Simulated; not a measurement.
# H_i (bond centre, by O) (+1) in a 56-atom cell of Na2WO4 (Fd-3m)

How does the lattice of Na2WO4 (Fd-3m) respond to H_i (bond centre, by O) at charge +1, and which states lie at the filling edge? The model is a cell of 56 host atoms with 1 H put in.

Program: an electronic-structure code. Level of theory: plane-wave PAW DFT, PBEsol; relaxation and single points of a defect supercell at fixed charge in a uniform background. Results are calculated unless marked as measured.

### Step 1. The starting structure

The cell holds 57 atoms: 16 Na, 8 W, 32 O and 1 H. Cell: a = 9.109 Å, b = 9.109 Å, c = 9.109 Å, α = 90.0°, β = 90.0°, γ = 90.0°. It derives from Na2WO4 (space group Fd-3m). Nearest the centre at fractional (0.443, 0.443, 0.443): H57 at 0.00 Å, O53 at 0.89 Å, W24 at 0.90 Å, O47 at 2.25 Å, O42 at 2.25 Å, O52 at 2.25 Å, Na9 at 3.03 Å, Na1 at 3.03 Å. The cell carries charge +1.

The host's dielectric constants go in as inputs: 2.87 for the electrons alone, 6.09 with the ions, from a response run on this crystal (DFPT, PBEsol) at that run's own cell.

The cell's shortest repeat is 9.1 Å.

### Step 2. Relaxation, PBEsol

Each atom starts 0.05 Å or so off its site in a random direction: a symmetric start keeps its symmetry, and would miss off-centre moves and Jahn–Teller distortions. Forces are taken at the zone centre alone. The cell holds 1 electron fewer than the neutral one, with a uniform background that keeps it neutral on the whole.

File qp1.relax_smeared/input.yaml:

```yaml
crystal:
  lattice:
    - [9.1091061, 0.0, 0.0]
    - [0.0, 9.1091061, 0.0]
    - [0.0, 0.0, 9.1091061]
  atoms:
    - { symbol: Na, position: [0.125, 0.375, 0.375] }
    - { symbol: Na, position: [0.125, 0.875, 0.875] }
    - { symbol: Na, position: [0.625, 0.375, 0.875] }
    - { symbol: Na, position: [0.625, 0.875, 0.375] }
    - { symbol: Na, position: [0.375, 0.125, 0.375] }
    - { symbol: Na, position: [0.375, 0.625, 0.875] }
    - { symbol: Na, position: [0.875, 0.125, 0.875] }
    - { symbol: Na, position: [0.875, 0.625, 0.375] }
    - { symbol: Na, position: [0.375, 0.375, 0.125] }
    - { symbol: Na, position: [0.375, 0.875, 0.625] }
    - { symbol: Na, position: [0.875, 0.375, 0.625] }
    - { symbol: Na, position: [0.875, 0.875, 0.125] }
    - { symbol: Na, position: [0.125, 0.125, 0.125] }
    - { symbol: Na, position: [0.125, 0.625, 0.625] }
    - { symbol: Na, position: [0.625, 0.125, 0.625] }
    - { symbol: Na, position: [0.625, 0.625, 0.125] }
    - { symbol: W, position: [0.25, 0.25, 0.75] }
    - { symbol: W, position: [0.25, 0.75, 0.25] }
    - { symbol: W, position: [0.75, 0.25, 0.25] }
    - { symbol: W, position: [0.75, 0.75, 0.75] }
    - { symbol: W, position: [0.0, 0.0, 0.5] }
    - { symbol: W, position: [0.0, 0.5, 0.0] }
    - { symbol: W, position: [0.5, 0.0, 0.0] }
    - { symbol: W, position: [0.5, 0.5, 0.5] }
    - { symbol: O, position: [0.36328797, 0.13671203, 0.63671203] }
    - { symbol: O, position: [0.36328797, 0.63671203, 0.13671203] }
    - { symbol: O, position: [0.86328797, 0.13671203, 0.13671203] }
    - { symbol: O, position: [0.86328797, 0.63671203, 0.63671203] }
    - { symbol: O, position: [0.13671203, 0.36328797, 0.63671203] }
    - { symbol: O, position: [0.13671203, 0.86328797, 0.13671203] }
    - { symbol: O, position: [0.63671203, 0.36328797, 0.13671203] }
    - { symbol: O, position: [0.63671203, 0.86328797, 0.63671203] }
    - { symbol: O, position: [0.13671203, 0.13671203, 0.86328797] }
    - { symbol: O, position: [0.13671203, 0.63671203, 0.36328797] }
    - { symbol: O, position: [0.63671203, 0.13671203, 0.36328797] }
    - { symbol: O, position: [0.63671203, 0.63671203, 0.86328797] }
    - { symbol: O, position: [0.36328797, 0.36328797, 0.86328797] }
    - { symbol: O, position: [0.36328797, 0.86328797, 0.36328797] }
    - { symbol: O, position: [0.86328797, 0.36328797, 0.36328797] }
    - { symbol: O, position: [0.86328797, 0.86328797, 0.86328797] }
    - { symbol: O, position: [0.38671203, 0.11328797, 0.11328797] }
    - { symbol: O, position: [0.38671203, 0.61328797, 0.61328797] }
    - { symbol: O, position: [0.88671203, 0.11328797, 0.61328797] }
    - { symbol: O, position: [0.88671203, 0.61328797, 0.11328797] }
    - { symbol: O, position: [0.11328797, 0.38671203, 0.11328797] }
    - { symbol: O, position: [0.11328797, 0.88671203, 0.61328797] }
    - { symbol: O, position: [0.61328797, 0.38671203, 0.61328797] }
    - { symbol: O, position: [0.61328797, 0.88671203, 0.11328797] }
    - { symbol: O, position: [0.11328797, 0.11328797, 0.38671203] }
    - { symbol: O, position: [0.11328797, 0.61328797, 0.88671203] }
    - { symbol: O, position: [0.61328797, 0.11328797, 0.88671203] }
    - { symbol: O, position: [0.61328797, 0.61328797, 0.38671203] }
    - { symbol: O, position: [0.38671203, 0.38671203, 0.38671203] }
    - { symbol: O, position: [0.38671203, 0.88671203, 0.88671203] }
    - { symbol: O, position: [0.88671203, 0.38671203, 0.88671203] }
    - { symbol: O, position: [0.88671203, 0.88671203, 0.38671203] }
  supercell: [1, 1, 1]
  defects:
    - { interstitial: { symbol: H, position: [0.442943, 0.442943, 0.442943] } }
total_charge: 1
basis:
  ecutwfc: 420
  xc_grid: 2
hamiltonian:
  xc: pbesol
kpoints:
  mp_grid: { grid: [1, 1, 1] }
scf:
  occupations: { method: fermi_dirac, width: 0.01 }
  max_iter: 80
output:
  forces: true
  charged_corrections: { epsilon: 2.87, static_epsilon: 6.09 }
relax:
  f_tol: 0.01
  max_steps: 80
  random_displacement: { amplitude: 0.05, seed: 7 }
checkpoint:
  write: "../qp1.relax_smeared.run"
  compress: false
  write_wavefunctions: true
  write_every: 100000
```

The run is started by

```sh
dft run input.yaml --threads 4 --pin off --max-ram 7536MiB --backend cpu --events-out ev --progress --plain --runs-dir out
```

Numbers of over 12 decimals in the logs are rounded to 6 here.

Output:

```text
[... repeated set-up lines and file paths are left out, and long positions are rounded to six places ...]
Engine: dft, x86_64-unknown-linux-gnu
Pseudopotentials: kind: paw
Pseudopotential: Na, paw, valence charge 9, recommended cutoff 420 eV (normal), Na.paw
Pseudopotential: W, paw, valence charge 14, recommended cutoff 420 eV (normal), W.paw
Pseudopotential: O, paw, valence charge 6, recommended cutoff 420 eV (normal), O.paw
Pseudopotential: H, paw, valence charge 1, recommended cutoff 420 eV (normal), H.paw
Functional definition: PBEsol
  exchange = pbesol_x
  correlation = pbesol_c
Crystal: 57 atoms, lattice volume = 755.835 Å³
Basis set: ecut = 420 eV, 14771 PW (Γ), exchange–correlation on 128×128×128 points (8 copies of the dense FFT grid, shifted against one another)
Bands: 281, of which v1, the nominal top of the filled ones, is band 224 counted from 1 (223 counted from 0)
Symmetry: 1 space group operations
k-points: 1
Non-local potential: Na, projectors of the file, l = 0: 3, l = 1: 2, l = 2: 1
Non-local potential: W, projectors of the file, l = 0: 3, l = 1: 2, l = 2: 2, l = 3: 1
Non-local potential: O, projectors of the file, l = 0: 2, l = 1: 2, l = 2: 1
Non-local potential: H, projectors of the file, l = 0: 2, l = 1: 1
PAW form: soft (Blöchl's): semilocal exchange-correlation on the pseudo side does not see the compensation charge
PAW frozen core: Na, regenerated for the run's functional, and the local potential with it (the file was generated under x = pbe(κ = 0.804, μ = 0.219515), c = pbe(β = 0.066725))
PAW frozen core: W, regenerated for the run's functional, and the local potential with it (the file was generated under x = pbe(κ = 0.804, μ = 0.219515), c = pbe(β = 0.066725))
PAW frozen core: O, regenerated for the run's functional, and the local potential with it (the file was generated under x = pbe(κ = 0.804, μ = 0.219515), c = pbe(β = 0.066725))
PAW one-centre angular grid: Na, 110 points (default); XC on 64 Gauss nodes
PAW one-centre angular grid: W, 590 points (default); XC on 64 Gauss nodes
PAW one-centre angular grid: O, 110 points (default); XC on 64 Gauss nodes
PAW one-centre angular grid: H, 110 points (default); XC on 64 Gauss nodes
Initial density: superposition of atomic densities (neutral atoms scaled as one to the charged cell's electrons: chi_scale 0, normalization atom), corrected by the library's trained network
Initial wavefunctions: pseudopotential atomic-orbital guess
Functional: x = pbesol(κ = 0.804, μ = 0.123457), c = pbesol(β = 0.046)
SCF iter   1: F=—  HF=-123653.598076 eV  |F-HF|=—  |Δ(HF+E_count)|=         —  Δρ=2.54e-2  dr2=6.53e0  ethr=1.77e-3  ⟨swp⟩=6.0  Hψ=1009  notcnv=0  defer=39
preconditioner: auto → Resta (q_TF=auto, 2.501 Å⁻¹)  ε∞=3.5  [insulator: Δε(μ)=3.588 eV  Ē_g=16.124 eV  σ=0.010 eV  W_gap=1.00  n_scr=202 (ndim 8)  ℏωp=25.3 eV  f_vac=0.048  D(μ)=0.00/eV (n_scr^D=0)  ε∞_Penn≈3.5]
SCF iter   2: F=—  HF=-123652.390972 eV  |F-HF|=—  |Δ(HF+E_count)|=    1.21e0  Δρ=1.43e-2  dr2=2.14e0  ethr=1.46e-3  ⟨swp⟩=3.0  Hψ=531  notcnv=0  defer=53
SCF iter   3: F=—  HF=-123652.031638 eV  |F-HF|=—  |Δ(HF+E_count)|=   3.59e-1  Δρ=5.19e-3  dr2=4.58e-1  ethr=4.77e-4  ⟨swp⟩=3.0  Hψ=507  notcnv=0  defer=53
SCF iter   4: F=—  HF=-123651.901623 eV  |F-HF|=—  |Δ(HF+E_count)|=   1.30e-1  Δρ=5.64e-3  dr2=2.95e-1  ethr=1.02e-4  ⟨swp⟩=4.0  Hψ=761  notcnv=0  defer=53
SCF iter   5: F=—  HF=-123651.838214 eV  |F-HF|=—  |Δ(HF+E_count)|=   6.34e-2  Δρ=1.22e-3  dr2=1.62e-2  ethr=6.59e-5  ⟨swp⟩=5.0  Hψ=414  notcnv=0  defer=53
SCF iter   6: F=—  HF=-123651.836594 eV  |F-HF|=—  |Δ(HF+E_count)|=   1.62e-3  Δρ=1.09e-3  dr2=9.43e-3  ethr=3.62e-6  ⟨swp⟩=5.0  Hψ=540  notcnv=0  defer=51
SCF iter   7: F=—  HF=-123651.835313 eV  |F-HF|=—  |Δ(HF+E_count)|=   1.28e-3  Δρ=2.94e-4  dr2=5.28e-4  ethr=2.11e-6  ⟨swp⟩=2.0  Hψ=412  notcnv=0  defer=51
SCF iter   8: F=—  HF=-123651.843396 eV  |F-HF|=—  |Δ(HF+E_count)|=   8.08e-3  Δρ=1.61e-4  dr2=1.93e-4  ethr=1.18e-7  ⟨swp⟩=2.0  Hψ=460  notcnv=0  defer=51
SCF iter   9: F=—  HF=-123651.843413 eV  |F-HF|=—  |Δ(HF+E_count)|=   1.65e-5  Δρ=5.45e-5  dr2=2.20e-5  ethr=4.30e-8  ⟨swp⟩=2.0  Hψ=406  notcnv=0  defer=51
SCF iter  10: F=—  HF=-123651.843423 eV  |F-HF|=—  |Δ(HF+E_count)|=   1.01e-5  Δρ=2.60e-5  dr2=4.72e-6  ethr=4.90e-9  ⟨swp⟩=2.0  Hψ=357  notcnv=0  defer=51
SCF iter  11: F=—  HF=-123651.843425 eV  |F-HF|=—  |Δ(HF+E_count)|=   2.73e-6  Δρ=2.41e-5  dr2=4.84e-6  ethr=5.58e-10  ⟨swp⟩=5.0  Hψ=872  notcnv=0
SCF iter  12: F=-123651.843425 eV  HF=-123651.843425 eV  |F-HF|=9.04e-8  |Δ(HF+E_count)|=   3.63e-7  Δρ=5.75e-6  dr2=2.67e-7  ethr=5.58e-10  ⟨swp⟩=3.0  Hψ=811  notcnv=0
SCF 1 converged in 12 iterations: F = -123651.843425 eV  dr2 = 2.67e-7
  greatest PAW one-centre occupation: 1.000 electrons in one spin orbital (limit 2), on the W atom at site 21 (counted from 0), in its partial waves of l = 0
relax step   1: F+E_penalty+E_count = -123651.84342516 eV  Δ(F+E_penalty+E_count) = +0.000e0 eV  max|allowed force component| = 5.318e1 eV/Å  Δτ_max = 0.0000 Å  (12 SCF iters, dr2 threshold 2.50e-6 eV, accepted)
[... the SCF cycles and remarks between the steps are left out from here to the last step ...]
relax step   2: F+E_penalty+E_count = -123667.24807066 eV  Δ(F+E_penalty+E_count) = -1.540e1 eV  max|allowed force component| = 8.246e0 eV/Å  Δτ_max = 0.1968 Å  (8 SCF iters, dr2 threshold 1.00e-4 eV, accepted)
relax step   3: F+E_penalty+E_count = -123669.73204070 eV  Δ(F+E_penalty+E_count) = -2.484e0 eV  max|allowed force component| = 3.925e0 eV/Å  Δτ_max = 0.1999 Å  (7 SCF iters, dr2 threshold 1.00e-4 eV, accepted)
relax step   4: F+E_penalty+E_count = -123670.84340620 eV  Δ(F+E_penalty+E_count) = -1.111e0 eV  max|allowed force component| = 2.891e0 eV/Å  Δτ_max = 0.1948 Å  (7 SCF iters, dr2 threshold 1.00e-4 eV, accepted)
relax step   5: F+E_penalty+E_count = -123671.43229895 eV  Δ(F+E_penalty+E_count) = -5.889e-1 eV  max|allowed force component| = 3.061e0 eV/Å  Δτ_max = 0.1981 Å  (6 SCF iters, dr2 threshold 1.00e-4 eV, accepted)
relax step   6: F+E_penalty+E_count = -123672.20305579 eV  Δ(F+E_penalty+E_count) = -7.708e-1 eV  max|allowed force component| = 3.343e0 eV/Å  Δτ_max = 0.1975 Å  (6 SCF iters, dr2 threshold 1.00e-4 eV, accepted)
relax step   7: F+E_penalty+E_count = -123673.37551991 eV  Δ(F+E_penalty+E_count) = -1.172e0 eV  max|allowed force component| = 4.344e0 eV/Å  Δτ_max = 0.1979 Å  (7 SCF iters, dr2 threshold 1.00e-4 eV, accepted)
relax step   8: F+E_penalty+E_count = -123674.32438955 eV  Δ(F+E_penalty+E_count) = -9.489e-1 eV  max|allowed force component| = 2.984e0 eV/Å  Δτ_max = 0.1948 Å  (6 SCF iters, dr2 threshold 1.00e-4 eV, accepted)
relax step   9: F+E_penalty+E_count = -123674.86870659 eV  Δ(F+E_penalty+E_count) = -5.443e-1 eV  max|allowed force component| = 1.721e0 eV/Å  Δτ_max = 0.1904 Å  (7 SCF iters, dr2 threshold 1.00e-4 eV, accepted)
relax step  10: F+E_penalty+E_count = -123675.08195680 eV  Δ(F+E_penalty+E_count) = -2.133e-1 eV  max|allowed force component| = 6.644e-1 eV/Å  Δτ_max = 0.2000 Å  (6 SCF iters, dr2 threshold 1.00e-4 eV, accepted)
relax step  11: F+E_penalty+E_count = -123675.22775379 eV  Δ(F+E_penalty+E_count) = -1.458e-1 eV  max|allowed force component| = 2.823e-1 eV/Å  Δτ_max = 0.1961 Å  (6 SCF iters, dr2 threshold 6.58e-5 eV, accepted)
relax step  12: F+E_penalty+E_count = -123675.28355901 eV  Δ(F+E_penalty+E_count) = -5.581e-2 eV  max|allowed force component| = 2.794e-1 eV/Å  Δτ_max = 0.1949 Å  (7 SCF iters, dr2 threshold 1.19e-5 eV, accepted)
relax step  13: F+E_penalty+E_count = -123675.29954267 eV  Δ(F+E_penalty+E_count) = -1.598e-2 eV  max|allowed force component| = 1.549e-1 eV/Å  Δτ_max = 0.0450 Å  (6 SCF iters, dr2 threshold 1.41e-5 eV, accepted)
relax step  14: F+E_penalty+E_count = -123675.30307033 eV  Δ(F+E_penalty+E_count) = -3.528e-3 eV  max|allowed force component| = 7.352e-2 eV/Å  Δτ_max = 0.0110 Å  (5 SCF iters, dr2 threshold 7.37e-6 eV, accepted)
relax step  15: F+E_penalty+E_count = -123675.30409085 eV  Δ(F+E_penalty+E_count) = -1.021e-3 eV  max|allowed force component| = 3.296e-2 eV/Å  Δτ_max = 0.0113 Å  (6 SCF iters, dr2 threshold 1.22e-6 eV, accepted)
relax step  16: F+E_penalty+E_count = -123675.30440808 eV  Δ(F+E_penalty+E_count) = -3.172e-4 eV  max|allowed force component| = 2.590e-2 eV/Å  Δτ_max = 0.0120 Å  (7 SCF iters, dr2 threshold 2.18e-7 eV, accepted)
relax step  17: F+E_penalty+E_count = -123675.30440677 eV  Δ(F+E_penalty+E_count) = +1.312e-6 eV  max|allowed force component| = 5.245e-2 eV/Å  Δτ_max = 0.0065 Å  (6 SCF iters, dr2 threshold 1.35e-7 eV, rejected (line search))
relax step  18: F+E_penalty+E_count = -123675.30440806 eV  Δ(F+E_penalty+E_count) = +1.695e-8 eV  max|allowed force component| = 2.590e-2 eV/Å  Δτ_max = 0.0000 Å  (7 SCF iters, accepted)
relax step  19: F+E_penalty+E_count = -123675.30440722 eV  Δ(F+E_penalty+E_count) = +8.458e-7 eV  max|allowed force component| = 5.237e-2 eV/Å  Δτ_max = 0.0064 Å  (6 SCF iters, dr2 threshold 4.14e-7 eV, rejected (line search))
SCF iter   1: F=—  HF=-123675.299919 eV  |F-HF|=—  |Δ(HF+E_count)|=         —  Δρ=2.10e-4  dr2=1.76e-4  ethr=3.47e-7  ⟨swp⟩=4.0  Hψ=645  notcnv=0  defer=52
SCF iter   2: F=—  HF=-123675.299883 eV  |F-HF|=—  |Δ(HF+E_count)|=   3.59e-5  Δρ=1.09e-4  dr2=4.69e-5  ethr=3.93e-8  ⟨swp⟩=2.0  Hψ=457  notcnv=0  defer=52
SCF iter   3: F=—  HF=-123675.304506 eV  |F-HF|=—  |Δ(HF+E_count)|=   4.62e-3  Δρ=5.73e-5  dr2=2.08e-5  ethr=1.05e-8  ⟨swp⟩=3.0  Hψ=447  notcnv=0  defer=52
SCF iter   4: F=—  HF=-123675.304502 eV  |F-HF|=—  |Δ(HF+E_count)|=   3.70e-6  Δρ=1.35e-5  dr2=1.22e-6  ethr=4.63e-9  ⟨swp⟩=2.0  Hψ=405  notcnv=0  defer=52
SCF iter   5: F=—  HF=-123675.304503 eV  |F-HF|=—  |Δ(HF+E_count)|=   2.91e-7  Δρ=8.00e-6  dr2=4.01e-7  ethr=2.73e-10  ⟨swp⟩=3.0  Hψ=358  notcnv=0  defer=52
SCF iter   6: F=-123675.304503 eV  HF=-123675.304503 eV  |F-HF|=2.03e-8  |Δ(HF+E_count)|=   6.52e-8  Δρ=3.41e-6  dr2=7.93e-8  ethr=2.23e-11  ⟨swp⟩=3.0  Hψ=878  notcnv=0
SCF 20 converged in 6 iterations: F = -123675.304503 eV  dr2 = 7.93e-8
relax step  20: F+E_penalty+E_count = -123675.30450271 eV  Δ(F+E_penalty+E_count) = -9.464e-5 eV  max|allowed force component| = 6.383e-3 eV/Å  Δτ_max = 0.0031 Å  (6 SCF iters, accepted)
NSCF: frozen V_eff on 1 k-points
the band table was solved once a step of the walk had ended and its energy, with any forces and stress, was formed, with the checks that follow a solve (1016 applications of the Hamiltonian). They found nothing against the state; [...]
SCF converged after 6 iterations
Free energy (F): -123675.304503 eV
Harris-Foulkes:  -123675.304503 eV  (|F-HF|=2.03e-8)
Internal energy: -123675.304503 eV  (E = F + TS)
E sigma→0 (E₀):  -123675.304503 eV
Fermi energy:    6.581381 eV
--- Per-component energies (eV) ---
  E_band       = -5806.338494
  E_kinetic    = 11098.906975
  E_local      = -40192.058138  (includes V_loc(G=0)·N_el)
  E_nonlocal   = 3421.102875
  E_hartree    = 14153.736047
  E_xc         = -5051.819888
  E_vxc        = -5671.687862  (∫ρ·V_xc dr)
  E_paw        = -76411.024126  (= ΣΔE_a)
  E_vpaw       = -2770.149406  (= ΣTr[D̂ρ^β])
  E_aug_tail   = 0.077692  (compensation charges beyond the density's cutoff)
  E_ewald      = -30698.004590
  E_core_change = 3.778651  (= ΣΔE_core)
  E_smearing   = -0.000000  (= −TS)
  E_closure    = 0.000000  (closes the sum)
  E_deformation_potential = 14.278557  (in the stress; not in F)
  Σ components = -123675.304503   (vs F -123675.304503, Δ=0.00e0)
--- Forces (eV/Å), atoms counted from 1 ---
  atom   1  Na     0.00072375     0.00012074     0.00040073
  atom   2  Na    -0.00027216    -0.00086597     0.00023340
  [... 2 atoms left out ...]
  atom   5  Na    -0.00225856    -0.00103773     0.00086085
  [... 3 atoms left out ...]
  atom   9  Na     0.00057644    -0.00007736     0.00013227
  [... 14 atoms left out ...]
  atom  24  W     -0.00269226    -0.00456009    -0.00069537
  atom  25  O      0.00298333    -0.00018653    -0.00638048
  [... 16 atoms left out ...]
  atom  42  O     -0.00274285     0.00149482     0.00148602
  [... 4 atoms left out ...]
  atom  47  O      0.00026167     0.00028675     0.00078431
  [... 4 atoms left out ...]
  atom  52  O      0.00243699     0.00166360    -0.00270111
  atom  53  O      0.00243650     0.00117995     0.00429536
  [... 3 atoms left out ...]
  atom  57  H      0.00384215    -0.00044840    -0.00022890
  max |Σ_I F_I| component: 2.08e-4 eV/Å
--- Charged-cell corrections in eV (Makov–Payne, q = +1.000 e, ε = 6.090) ---
  F (periodic)     = -123675.304503  (uncorrected; the corrections below are reported, never added to it)
  E_corr1          = +0.368242  (monopole, q²α_M/2εL)
  F Makov-Payne    = -123674.936260  (F + E_corr1; no measured alignment; for a localised charge, not one spread in a band: unchecked)
  no potential alignment in this run, which stands beside a crystal: run the host's input off dft write-host-input, and read the two finished runs by dft place-levels (neither reads a slab, a wire or a sheet, whose cell leaves a vacuum)
--- Band table (eV) ---
  k-point 0: bands = ["-69.1520", "-68.6623", "-68.3901", "-68.3664", [... 273 left out ...] "14.4342", "14.4991", "14.5145", "14.5352"]
--- Relaxed structure (20 steps of the walk, 18 accepted, 0 SCFs on fresh bases) ---
  F+E_penalty+E_count = -123675.30450271 eV   max|allowed force component| = 6.383e-3 eV/Å
  atoms:
    - { symbol: Na, position: [0.113697, 0.373359, 0.370957] }
    - { symbol: Na, position: [0.126387, 0.875688, 0.874102] }
    [... 2 atoms left out ...]
    - { symbol: Na, position: [0.375100, 0.096040, 0.348229] }
    [... 3 atoms left out ...]
    - { symbol: Na, position: [0.372627, 0.372429, 0.119498] }
    [... 14 atoms left out ...]
    - { symbol: W, position: [0.506806, 0.505706, 0.508223] }
    - { symbol: O, position: [0.365174, 0.165314, 0.612452] }
    [... 16 atoms left out ...]
    - { symbol: O, position: [0.395476, 0.620055, 0.617421] }
    [... 4 atoms left out ...]
    - { symbol: O, position: [0.621711, 0.401495, 0.622800] }
    [... 4 atoms left out ...]
    - { symbol: O, position: [0.612042, 0.611975, 0.385514] }
    - { symbol: O, position: [0.385683, 0.365380, 0.414700] }
    [... 3 atoms left out ...]
    - { symbol: H, position: [0.373702, 0.282994, 0.495636] }
```

Run time: 45 s. Hardware: 4 threads of Intel Xeon Platinum 8488C (Sapphire Rapids), shared host; peak memory 1.1 GiB; 2.5 min of CPU time.

Step by step:

| step | energy less that of the first step (eV) | largest force component (eV/Å) |
| --- | --- | --- |
| 1 | 0.0000 | 53.1824 |
| 2 | -15.4046 | 8.2461 |
| 3 | -17.8886 | 3.9248 |
| 4 | -19.0000 | 2.8907 |
| 5 | -19.5889 | 3.0607 |
| 6 | -20.3596 | 3.3432 |
| 7 | -21.5321 | 4.3443 |
| 8 | -22.4810 | 2.9841 |
| 9 | -23.0253 | 1.7213 |
| 10 | -23.2385 | 0.6644 |
| 11 | -23.3843 | 0.2823 |
| 12 | -23.4401 | 0.2794 |
| 13 | -23.4561 | 0.1549 |
| 14 | -23.4596 | 0.0735 |
| 15 | -23.4607 | 0.0330 |
| 16 | -23.4610 | 0.0259 |
| 17 | -23.4610 | 0.0524 |
| 18 | -23.4610 | 0.0259 |
| 19 | -23.4610 | 0.0524 |
| 20 | -23.4611 | 0.0064 |

Relaxation steps 17, 19 were tried and not accepted.

The atoms that moved most (Å, from the sites as typed, ahead of the random displacement, the mean shift of all atoms taken out):

| atom | dx | dy | dz | length |
| --- | --- | --- | --- | --- |
| H57 | -0.635 | -1.450 | 0.482 | 1.654 |
| Na5 | -0.003 | -0.257 | -0.242 | 0.352 |
| O25 | 0.013 | 0.268 | -0.219 | 0.346 |
| O53 | -0.013 | -0.187 | 0.257 | 0.318 |
| O47 | 0.073 | 0.142 | 0.089 | 0.183 |
| O29 | -0.023 | 0.119 | 0.038 | 0.127 |
| W24 | 0.058 | 0.059 | 0.077 | 0.113 |
| Na1 | -0.107 | -0.008 | -0.035 | 0.113 |

The largest force component ends at 0.0064 eV/Å, within the tolerance of 0.01 eV/Å. The energy fell by 23.46 eV, counted from the randomly displaced start.

Neighbours of H57 at the end:

| atom | distance (Å) |
| --- | --- |
| O53 | 1.058 |
| O25 | 1.512 |
| Na5 | 2.169 |
| W24 | 2.366 |
| W17 | 2.559 |
| O29 | 2.683 |
| Na1 | 2.753 |
| O47 | 2.759 |

(Continued in part 2 of 2.)

[Logs are printed without paths, hosts, clocks, repeated set-up lines and the standing remarks that a program may print on its own settings, such as how far it seeks lower states.]

[Hosts, paths, dates, database ids (printed as entryN), source tags and the programs' standing remarks are cut or masked in the printed files.]

[A defect's name tells the site on which it was built; relaxed atoms can leave that site.]

[For some hosts the program warned that the k-mesh of the response run may be too coarse for force constants and the static dielectric constant; such warnings are not shown here.]
